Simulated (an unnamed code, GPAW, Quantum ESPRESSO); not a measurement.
# Bands by layer and vacuum level of monolayer T-MnBr2, part 6 of 7

How far below the vacuum do the levels of monolayer T-MnBr2 lie, and where along the normal do they sit?

unnamed code, Quantum ESPRESSO 7.5 and GPAW 26.7.0; DFT, LDA, plane-wave PAW, default files, scalar-relativistic (the session's first sound run).

So far. Step 2 (The crystal that the slab is cut from): At this lattice the functional leaves a pressure of -3.6 GPa, which narrows the bands against the functional's own equilibrium. Step 4 (Layer-resolved bands, DOS and potential): The largest force component on a free atom is 0.069 eV/Å. The relaxation held a dispersion term that this run leaves out, so the two needn't agree; the term doesn't enter the levels. At the Fermi level the DOS is 0.00 states/eV a cell, a small value.

### Step 8. Quantum ESPRESSO: bands

Level of this step: DFT, LDA, plane waves, ultrasoft GBRV pseudopotentials, scalar-relativistic (Quantum ESPRESSO).

The bands are solved at chosen points on the fixed potential, and their plane-wave coefficients give each state's share by layer.

Input file bands.in:

```
&control
  calculation = 'bands'
  prefix = 'pes'
  outdir = './tmp'
  pseudo_dir = './pp'
  verbosity = 'high'
/
&system
  ibrav = 0
  nat = 3
  ntyp = 2
  ecutwfc = 40.0
  ecutrho = 200.0
  occupations = 'smearing'
  nbnd = 24
  smearing = 'fd'
  degauss = 0.00147
  nspin = 2
  starting_magnetization(2) = 0.267
/
&electrons
  conv_thr = 3e-09
  mixing_beta = 0.3
  electron_maxstep = 120
  mixing_mode = 'local-TF'
  diago_full_acc = .true.
/
ATOMIC_SPECIES
Br 79.9040 br_lda_v1.4.uspp.F.UPF
Mn 54.9380 mn_lda_v1.5.uspp.F.UPF
CELL_PARAMETERS angstrom
 3.670790680 0.000000000 -0.000000000
 -1.835395340 3.178997981 0.000000000
 -0.000000000 -0.000000000 18.008777509
ATOMIC_POSITIONS crystal
Br 0.333333333 0.666666667 0.583718582
Mn 0.666666667 0.333333333 0.500000000
Br -0.000000000 0.000000000 0.416281418
K_POINTS crystal
48
 0.33333333 0.33333333 0.00000000 1
 0.31666667 0.31666667 0.00000000 1
 0.30000000 0.30000000 0.00000000 1
 0.28333333 0.28333333 0.00000000 1
 0.26666667 0.26666667 0.00000000 1
 0.25000000 0.25000000 0.00000000 1
 ! [... 40 more points ...]
 0.36666667 0.26666667 0.00000000 1
 0.35000000 0.30000000 0.00000000 1
```

On the command line:

```
$ OMP_NUM_THREADS=1 mpirun -n 8 pw.x -nk 8 -in bands.in > bands.out
```

The log of the run:

```text
[banner, memory and clock lines left out]
Program PWSCF v.7.5 starts

          URL

     Atomic positions and unit cell read from directory:
     ./tmp/pes.save/

     Message from routine setup:
     using ibrav=0 with symmetry is DISCOURAGED, use correct ibrav instead

     G-vector sticks info

     bravais-lattice index     =            0
     lattice parameter (alat)  =       6.9368  a.u.
     unit-cell volume          =    1418.1779 (a.u.)^3
     number of atoms/cell      =            3
     number of atomic types    =            2
     number of electrons       =        29.00
     number of Kohn-Sham states=           24
     kinetic-energy cutoff     =      40.0000  Ry
     charge density cutoff     =     200.0000  Ry
     Exchange-correlation=  SLA  PZ   NOGX NOGC
                           (   1   1   0   0   0   0   0)

     celldm(1)=   6.936789  celldm(2)=   0.000000  celldm(3)=   0.000000
     celldm(4)=   0.000000  celldm(5)=   0.000000  celldm(6)=   0.000000

     crystal axes: (cart. coord. in units of alat)
               a(1) = (   1.000000   0.000000  -0.000000 )
               a(2) = (  -0.500000   0.866025   0.000000 )
               a(3) = (  -0.000000  -0.000000   4.905967 )

     reciprocal axes: (cart. coord. in units 2 pi/alat)
               b(1) = (  1.000000  0.577350  0.000000 )
               b(2) = (  0.000000  1.154701  0.000000 )
               b(3) = (  0.000000  0.000000  0.203833 )

     PseudoPot. # 1 for Br read from file:
     ./pp/br_lda_v1.4.uspp.F.UPF
     Pseudo is Ultrasoft + core correction, Zval =  7.0
     Generated by new atomic code, or converted to UPF format
     Using radial grid of  879 points,  6 beta functions with:
                l(1) =   0
                l(2) =   0
                l(3) =   1
                l(4) =   1
                l(5) =   2
                l(6) =   2
     Q(r) pseudized with  8 coefficients,  rinner =    1.100   1.100   1.100
                                                       1.100   1.100

     PseudoPot. # 2 for Mn read from file:
     ./pp/mn_lda_v1.5.uspp.F.UPF
     Pseudo is Ultrasoft + core correction, Zval = 15.0
     Generated by new atomic code, or converted to UPF format
     Using radial grid of  859 points,  6 beta functions with:
                l(1) =   0
                l(2) =   0
                l(3) =   1
                l(4) =   1
                l(5) =   2
                l(6) =   2
     Q(r) pseudized with  8 coefficients,  rinner =    0.950   0.950   0.950
                                                       0.950   0.950

     atomic species   valence    mass     pseudopotential
     Br                7.00    79.90400     Br( 1.00)
     Mn               15.00    54.93800     Mn( 1.00)

     Starting magnetic structure
     atomic species   magnetization
     Br              0.000
     Mn              0.267

     12 Sym. Ops., with inversion, found ( 6 have fractional translation)

                                    s                        frac. trans.

      isym =  1     identity

 cryst.   s( 1) = (     1          0          0      )
                  (     0          1          0      )
                  (     0          0          1      )

 cart.    s( 1) = (  1.0000000  0.0000000  0.0000000 )
                  (  0.0000000  1.0000000  0.0000000 )
                  (  0.0000000  0.0000000  1.0000000 )

      isym =  2     180 deg rotation - cart. axis [1,0,0]

 cryst.   s( 2) = (     1          0          0      )    f =( -0.3333333 )
                  (    -1         -1          0      )       (  0.3333333 )
                  (     0          0         -1      )       (  0.0000000 )

 cart.    s( 2) = (  1.0000000  0.0000000  0.0000000 )    f =( -0.5000000 )
                  (  0.0000000 -1.0000000  0.0000000 )       (  0.2886751 )
                  (  0.0000000  0.0000000 -1.0000000 )       (  0.0000000 )

      isym =  3     120 deg rotation - cryst. axis [0,0,1]

 cryst.   s( 3) = (     0          1          0      )
                  (    -1         -1          0      )
                  (     0          0          1      )

 cart.    s( 3) = ( -0.5000000 -0.8660254  0.0000000 )
                  (  0.8660254 -0.5000000  0.0000000 )
                  (  0.0000000  0.0000000  1.0000000 )

      isym =  4     120 deg rotation - cryst. axis [0,0,-1]

 cryst.   s( 4) = (    -1         -1          0      )
                  (     1          0          0      )
                  (     0          0          1      )

 cart.    s( 4) = ( -0.5000000  0.8660254  0.0000000 )
                  ( -0.8660254 -0.5000000  0.0000000 )
                  (  0.0000000  0.0000000  1.0000000 )

      isym =  5     180 deg rotation - cryst. axis [0,1,0]

 cryst.   s( 5) = (    -1         -1          0      )    f =( -0.3333333 )
                  (     0          1          0      )       (  0.3333333 )
                  (     0          0         -1      )       (  0.0000000 )

 cart.    s( 5) = ( -0.5000000 -0.8660254  0.0000000 )    f =( -0.5000000 )
                  ( -0.8660254  0.5000000  0.0000000 )       (  0.2886751 )
                  (  0.0000000  0.0000000 -1.0000000 )       (  0.0000000 )

      isym =  6     180 deg rotation - cryst. axis [1,1,0]

 cryst.   s( 6) = (     0          1          0      )    f =( -0.3333333 )
                  (     1          0          0      )       (  0.3333333 )
                  (     0          0         -1      )       (  0.0000000 )

 cart.    s( 6) = ( -0.5000000  0.8660254  0.0000000 )    f =( -0.5000000 )
                  (  0.8660254  0.5000000  0.0000000 )       (  0.2886751 )
                  (  0.0000000  0.0000000 -1.0000000 )       (  0.0000000 )

      isym =  7     inversion

 cryst.   s( 7) = (    -1          0          0      )    f =( -0.3333333 )
                  (     0         -1          0      )       (  0.3333333 )
                  (     0          0         -1      )       (  0.0000000 )

 cart.    s( 7) = ( -1.0000000  0.0000000  0.0000000 )    f =( -0.5000000 )
                  (  0.0000000 -1.0000000  0.0000000 )       (  0.2886751 )
                  (  0.0000000  0.0000000 -1.0000000 )       (  0.0000000 )

      isym =  8     inv. 180 deg rotation - cart. axis [1,0,0]

 cryst.   s( 8) = (    -1          0          0      )
                  (     1          1          0      )
                  (     0          0          1      )

 cart.    s( 8) = ( -1.0000000  0.0000000  0.0000000 )
                  (  0.0000000  1.0000000  0.0000000 )
                  (  0.0000000  0.0000000  1.0000000 )

      isym =  9     inv. 120 deg rotation - cryst. axis [0,0,1]

 cryst.   s( 9) = (     0         -1          0      )    f =( -0.3333333 )
[...]
cart. coord. in units 2pi/alat
        k(    1) = (   0.3333333   0.5773503   0.0000000), wk =   0.0208333
        k(    2) = (   0.3166667   0.5484828   0.0000000), wk =   0.0208333
        k(    3) = (   0.3000000   0.5196152   0.0000000), wk =   0.0208333
        k(    4) = (   0.2833333   0.4907477   0.0000000), wk =   0.0208333
        k(    5) = (   0.2666667   0.4618802   0.0000000), wk =   0.0208333
        k(    6) = (   0.2500000   0.4330127   0.0000000), wk =   0.0208333
        k(    7) = (   0.2333333   0.4041452   0.0000000), wk =   0.0208333
        k(    8) = (   0.2166667   0.3752777   0.0000000), wk =   0.0208333
        k(    9) = (   0.2000000   0.3464102   0.0000000), wk =   0.0208333
        k(   10) = (   0.1833333   0.3175426   0.0000000), wk =   0.0208333
        k(   11) = (   0.1666667   0.2886751   0.0000000), wk =   0.0208333
        k(   12) = (   0.1500000   0.2598076   0.0000000), wk =   0.0208333
        k(   13) = (   0.1333333   0.2309401   0.0000000), wk =   0.0208333
        k(   14) = (   0.1166667   0.2020726   0.0000000), wk =   0.0208333
        k(   15) = (   0.1000000   0.1732051   0.0000000), wk =   0.0208333
        k(   16) = (   0.0833333   0.1443376   0.0000000), wk =   0.0208333
[...]
cryst. coord.
[...]
k(   41) = (   0.4666667   0.0666667   0.0000000), wk =   0.0208333
        k(   42) = (   0.4500000   0.1000000   0.0000000), wk =   0.0208333
        k(   43) = (   0.4333333   0.1333333   0.0000000), wk =   0.0208333
        k(   44) = (   0.4166667   0.1666667   0.0000000), wk =   0.0208333
        k(   45) = (   0.4000000   0.2000000   0.0000000), wk =   0.0208333
        k(   46) = (   0.3833333   0.2333333   0.0000000), wk =   0.0208333
        k(   47) = (   0.3666667   0.2666667   0.0000000), wk =   0.0208333
        k(   48) = (   0.3500000   0.3000000   0.0000000), wk =   0.0208333

     Dense  grid:    67689 G-vectors     FFT dimensions: (  36,  36, 160)

     Smooth grid:    48245 G-vectors     FFT dimensions: (  27,  27, 144)

     Check: negative core charge=   -0.000011
     Generating pointlists ...
     new r_m :   0.2923 (alat units)  2.0274 (a.u.) for type    1
     new r_m :   0.2923 (alat units)  2.0274 (a.u.) for type    2

     The potential is recalculated from file :
     ./tmp/pes.save/charge-density

     negative rho (up, down):  2.215E-04 8.240E-04
     Starting wfcs are   21 randomized atomic wfcs +    3 random wfcs

     Band Structure Calculation
     Davidson diagonalization with overlap

     Computing kpt #:     1  of    12 on this pool

     Computing kpt #:     2  of    12 on this pool

     Computing kpt #:     3  of    12 on this pool

     Computing kpt #:     4  of    12 on this pool

     Computing kpt #:     5  of    12 on this pool

     Computing kpt #:     6  of    12 on this pool

     Computing kpt #:     7  of    12 on this pool

     Computing kpt #:     8  of    12 on this pool

     Computing kpt #:     9  of    12 on this pool

     Computing kpt #:    10  of    12 on this pool

     Computing kpt #:    11  of    12 on this pool

     Computing kpt #:    12  of    12 on this pool

     ethr =  1.03E-11,  avg # of iterations = 54.4

     End of band structure calculation

 ------ SPIN UP ------------

          k = 0.3333 0.5774 0.0000 (  6081 PWs)   bands (ev):

   -82.0859 -51.2021 -51.2021 -51.1844 -16.6284 -16.6284  -6.8636  -6.5464
    -6.5464  -5.5343  -5.4143  -5.4143  -3.7414  -3.4254  -3.4254  -2.0790
    -2.0790   3.2153   4.8420   4.8420   6.7722   6.8280   7.1341   7.1341

          k = 0.3167 0.5485 0.0000 (  6069 PWs)   bands (ev):

   -82.0859 -51.2025 -51.2017 -51.1844 -16.6418 -16.6203  -6.9099  -6.5487
    -6.4808  -5.5598  -5.4203  -5.3724  -3.7381  -3.4515  -3.4052  -2.1305
    -2.0219   3.2108   4.7969   4.8718   6.7760   6.8061   7.0320   7.0946

          k = 0.3000 0.5196 0.0000 (  6077 PWs)   bands (ev):

   -82.0859 -51.2027 -51.2014 -51.1844 -16.6632 -16.6158  -6.9823  -6.5541
    -6.3518  -5.5924  -5.4408  -5.2882  -3.7266  -3.4869  -3.3855  -2.1761
    -1.9630   3.2061   4.7101   4.9161   6.6296   6.8572   6.8989   6.9719

          k = 0.2833 0.4907 0.0000 (  6083 PWs)   bands (ev):

   -82.0859 -51.2029 -51.2010 -51.1845 -16.6933 -16.6153  -7.0342  -6.5602
    -6.2082  -5.6052  -5.4774  -5.1868  -3.7057  -3.5289  -3.3658  -2.2134
    -1.9104   3.2111   4.6074   4.9550   6.3939   6.7336   6.8067   6.9927

          k = 0.2667 0.4619 0.0000 (  6091 PWs)   bands (ev):

   -82.0859 -51.2029 -51.2006 -51.1845 -16.7322 -16.6193  -7.0548  -6.5638
    -6.0651  -5.5933  -5.5297  -5.0742  -3.6789  -3.5697  -3.3463  -2.2403
    -1.8708   3.2307   4.5091   4.9670   6.1275   6.5749   6.7281   6.9397

          k = 0.2500 0.4330 0.0000 (  6107 PWs)   bands (ev):

   -82.0859 -51.2029 -51.2002 -51.1846 -16.7796 -16.6280  -7.0423  -6.5614
[...]
k = 0.2333 0.4041 0.0000 (  6079 PWs)   bands (ev):

[...]
k = 0.2167 0.3753 0.0000 (  6085 PWs)   bands (ev):

[...]
k = 0.2000 0.3464 0.0000 (  6073 PWs)   bands (ev):

[...]
k = 0.1833 0.3175 0.0000 (  6067 PWs)   bands (ev):

[...]
k = 0.1667 0.2887 0.0000 (  6053 PWs)   bands (ev):

[...]
k = 0.1500 0.2598 0.0000 (  6063 PWs)   bands (ev):

[...]
k = 0.1333 0.2309 0.0000 (  6045 PWs)   bands (ev):

[...]
k = 0.1167 0.2021 0.0000 (  6035 PWs)   bands (ev):

[...]
k = 0.1000 0.1732 0.0000 (  6031 PWs)   bands (ev):

[...]
k = 0.0833 0.1443 0.0000 (  6043 PWs)   bands (ev):

[...]
------ SPIN DOWN ----------

[...]
k = 0.4667 0.3464 0.0000 (  6055 PWs)   bands (ev):

[...]
k = 0.4500 0.3753 0.0000 (  6057 PWs)   bands (ev):

[...]
k = 0.4333 0.4041 0.0000 (  6071 PWs)   bands (ev):

[...]
k = 0.4167 0.4330 0.0000 (  6091 PWs)   bands (ev):

[...]
k = 0.4000 0.4619 0.0000 (  6089 PWs)   bands (ev):

[...]
k = 0.3833 0.4907 0.0000 (  6085 PWs)   bands (ev):

[...]
-5.6242  -5.0640  -4.6374  -4.5241  -0.2108   0.1789   0.1965   0.8844
     1.1494   3.9766   5.0345   5.5713   6.6838   6.7642   7.2378   7.4798

          k = 0.3667 0.5196 0.0000 (  6077 PWs)   bands (ev):

   -77.3743 -46.6448 -46.6426 -46.6179 -16.4753 -16.4428  -6.5465  -6.0937
    -5.8230  -5.1658  -4.6215  -4.5314  -0.1238   0.1482   0.1842   0.9009
     1.0974   4.0810   5.2175   5.4491   6.9666   6.9763   7.0753   7.4914

          k = 0.3500 0.5485 0.0000 (  6061 PWs)   bands (ev):

   -77.3743 -46.6443 -46.6432 -46.6179 -16.4620 -16.4439  -6.4424  -6.0603
    -5.9815  -5.2358  -4.5998  -4.5467  -0.0630   0.1315   0.1663   0.9364
     1.0420   4.1352   5.3410   5.3882   6.9253   7.1349   7.2236   7.4592

     XML data file, pseudopotentials, collected wavefunctions

```

Hardware: 8 MPI ranks of Arm Neoverse N1, shared host.

A(k,E), total, spin up over k along the path and E. Zero: valence-band maximum.

Ten even steps from '_' (0.04 eV⁻¹) to '@' (4.03 eV⁻¹), each cell a mean:
```
......::::----::--++**++++++****==------::::::::::::____....
..........____::::..::------::..::------............::::::..
________________..::..........::..____..::::::::::::..______
____________________::::::::::..______________..____________
________________________..__________________________________
____________________________________________________________
____________________________________________________________
____________________________________________________________
____________________..........______________________________
::::::--::::::::--==++++++++++==--------====++++++==----::::
======--========----..........::--------::::......::----====
......::::::::::----::::::::::------::::....................
########**************##%%%%**************++++++++****######
------------++++**##@@@@@@@@@@%%##**++====++++++++==--------
......::--------==++==------==++====++****++++++==::::......
++++++============::::::::::::::==--::::----====++****++++++
++++**####**++======++++++++++++==++++++++++++++++++****++++
++++++==--======--::............::--==----::::::::::--==++++
++========----::--::::::::::::::----------::::::::::::--==++
__......______________........__________..::::::::::::....__
____________________________________________________________
____________________________________________________________
```
Columns: k along the path (Å⁻¹) from 0 to 2.70; rows upwards: E (eV) from -7.35 to 5.31.

Peaks of A(k,E) at the labelled points: for each region the eleven nearest the zero at most, each over 6 % of that point's highest, and the highest may be left out; weight and spread sum the levels within three half widths or 0.3 eV, so near peaks share levels. Peaks of the spectral function, the first 40 of 93 rows:

```csv
point,weight on,E (eV),A (1/eV),weight near the peak,rms spread of levels (eV)
K,total,-4.97,5.427,6,0.29
K,total,-4.53,4.826,6,0.357
K,total,-3.89,6.077,4,0.097
K,total,-3.03,3.879,2,0
K,total,-1.91,3.944,3,0.149
K,total,-0.53,3.39,2,0
K,total,1.65,4.336,3,0.088
K,total,2.53,3.467,2,0
K,total,4.75,1.723,1,0
K,top,-4.95,1.466,1.659,0.292
K,top,-4.53,1.366,1.739,0.371
K,top,-3.89,1.688,1.17,0.108
K,top,-3.03,1.048,0.561,0
K,top,-1.89,0.363,0.197,0.101
K,top,-0.53,0.701,0.423,0
K,top,1.67,0.248,0.152,0.083
K,top,2.53,0.389,0.229,0
K,top,4.75,0.415,0.245,0
K,middle,-4.99,0.764,0.768,0.278
K,middle,-4.51,0.644,0.688,0.264
K,middle,-3.87,1.086,0.614,0.035
K,middle,-3.03,0.678,0.306,0
K,middle,-1.89,2.306,1.819,0.147
K,middle,-0.53,1.081,0.619,0
K,middle,1.67,2.76,1.912,0.084
K,middle,2.53,1.681,0.954,0
K,middle,4.75,0.494,0.281,0
Γ,total,-5.09,2.032,2,0.258
Γ,total,-4.07,3.536,2,0
Γ,total,-2.53,7.268,7,0.225
Γ,total,-1.77,6.136,5,0.174
Γ,total,0.01,3.522,2,0
Γ,total,1.21,4.544,3,0.072
Γ,total,2.59,3.666,3,0.259
Γ,total,3.13,2.465,4,0.418
Γ,total,3.57,2.334,2,0.224
Γ,total,4.33,2.589,2,0.195
Γ,total,5.09,6.026,5,0.185
Γ,top,-5.09,0.485,0.475,0.257
Γ,top,-4.07,0.615,0.335,0
```

Levels are drawn here with a half width of 0.2 eV, so heights of A(k,E) don't compare between steps with other widths.

(Part 6 of 7 ends here.)

[Logs are printed without paths, hosts, clocks, repeated set-up lines and the standing remarks that a program may print on its own settings, such as how far it seeks lower states.]

[Hosts, paths, dates, database ids (printed as entryN), source tags and the programs' standing remarks are cut or masked in the printed files.]

[Maps of the electrostatic potential energy from the unnamed code leave out the sawtooth potential of an applied field or a dipole correction, so their vacuum need not be flat; work functions include it.]
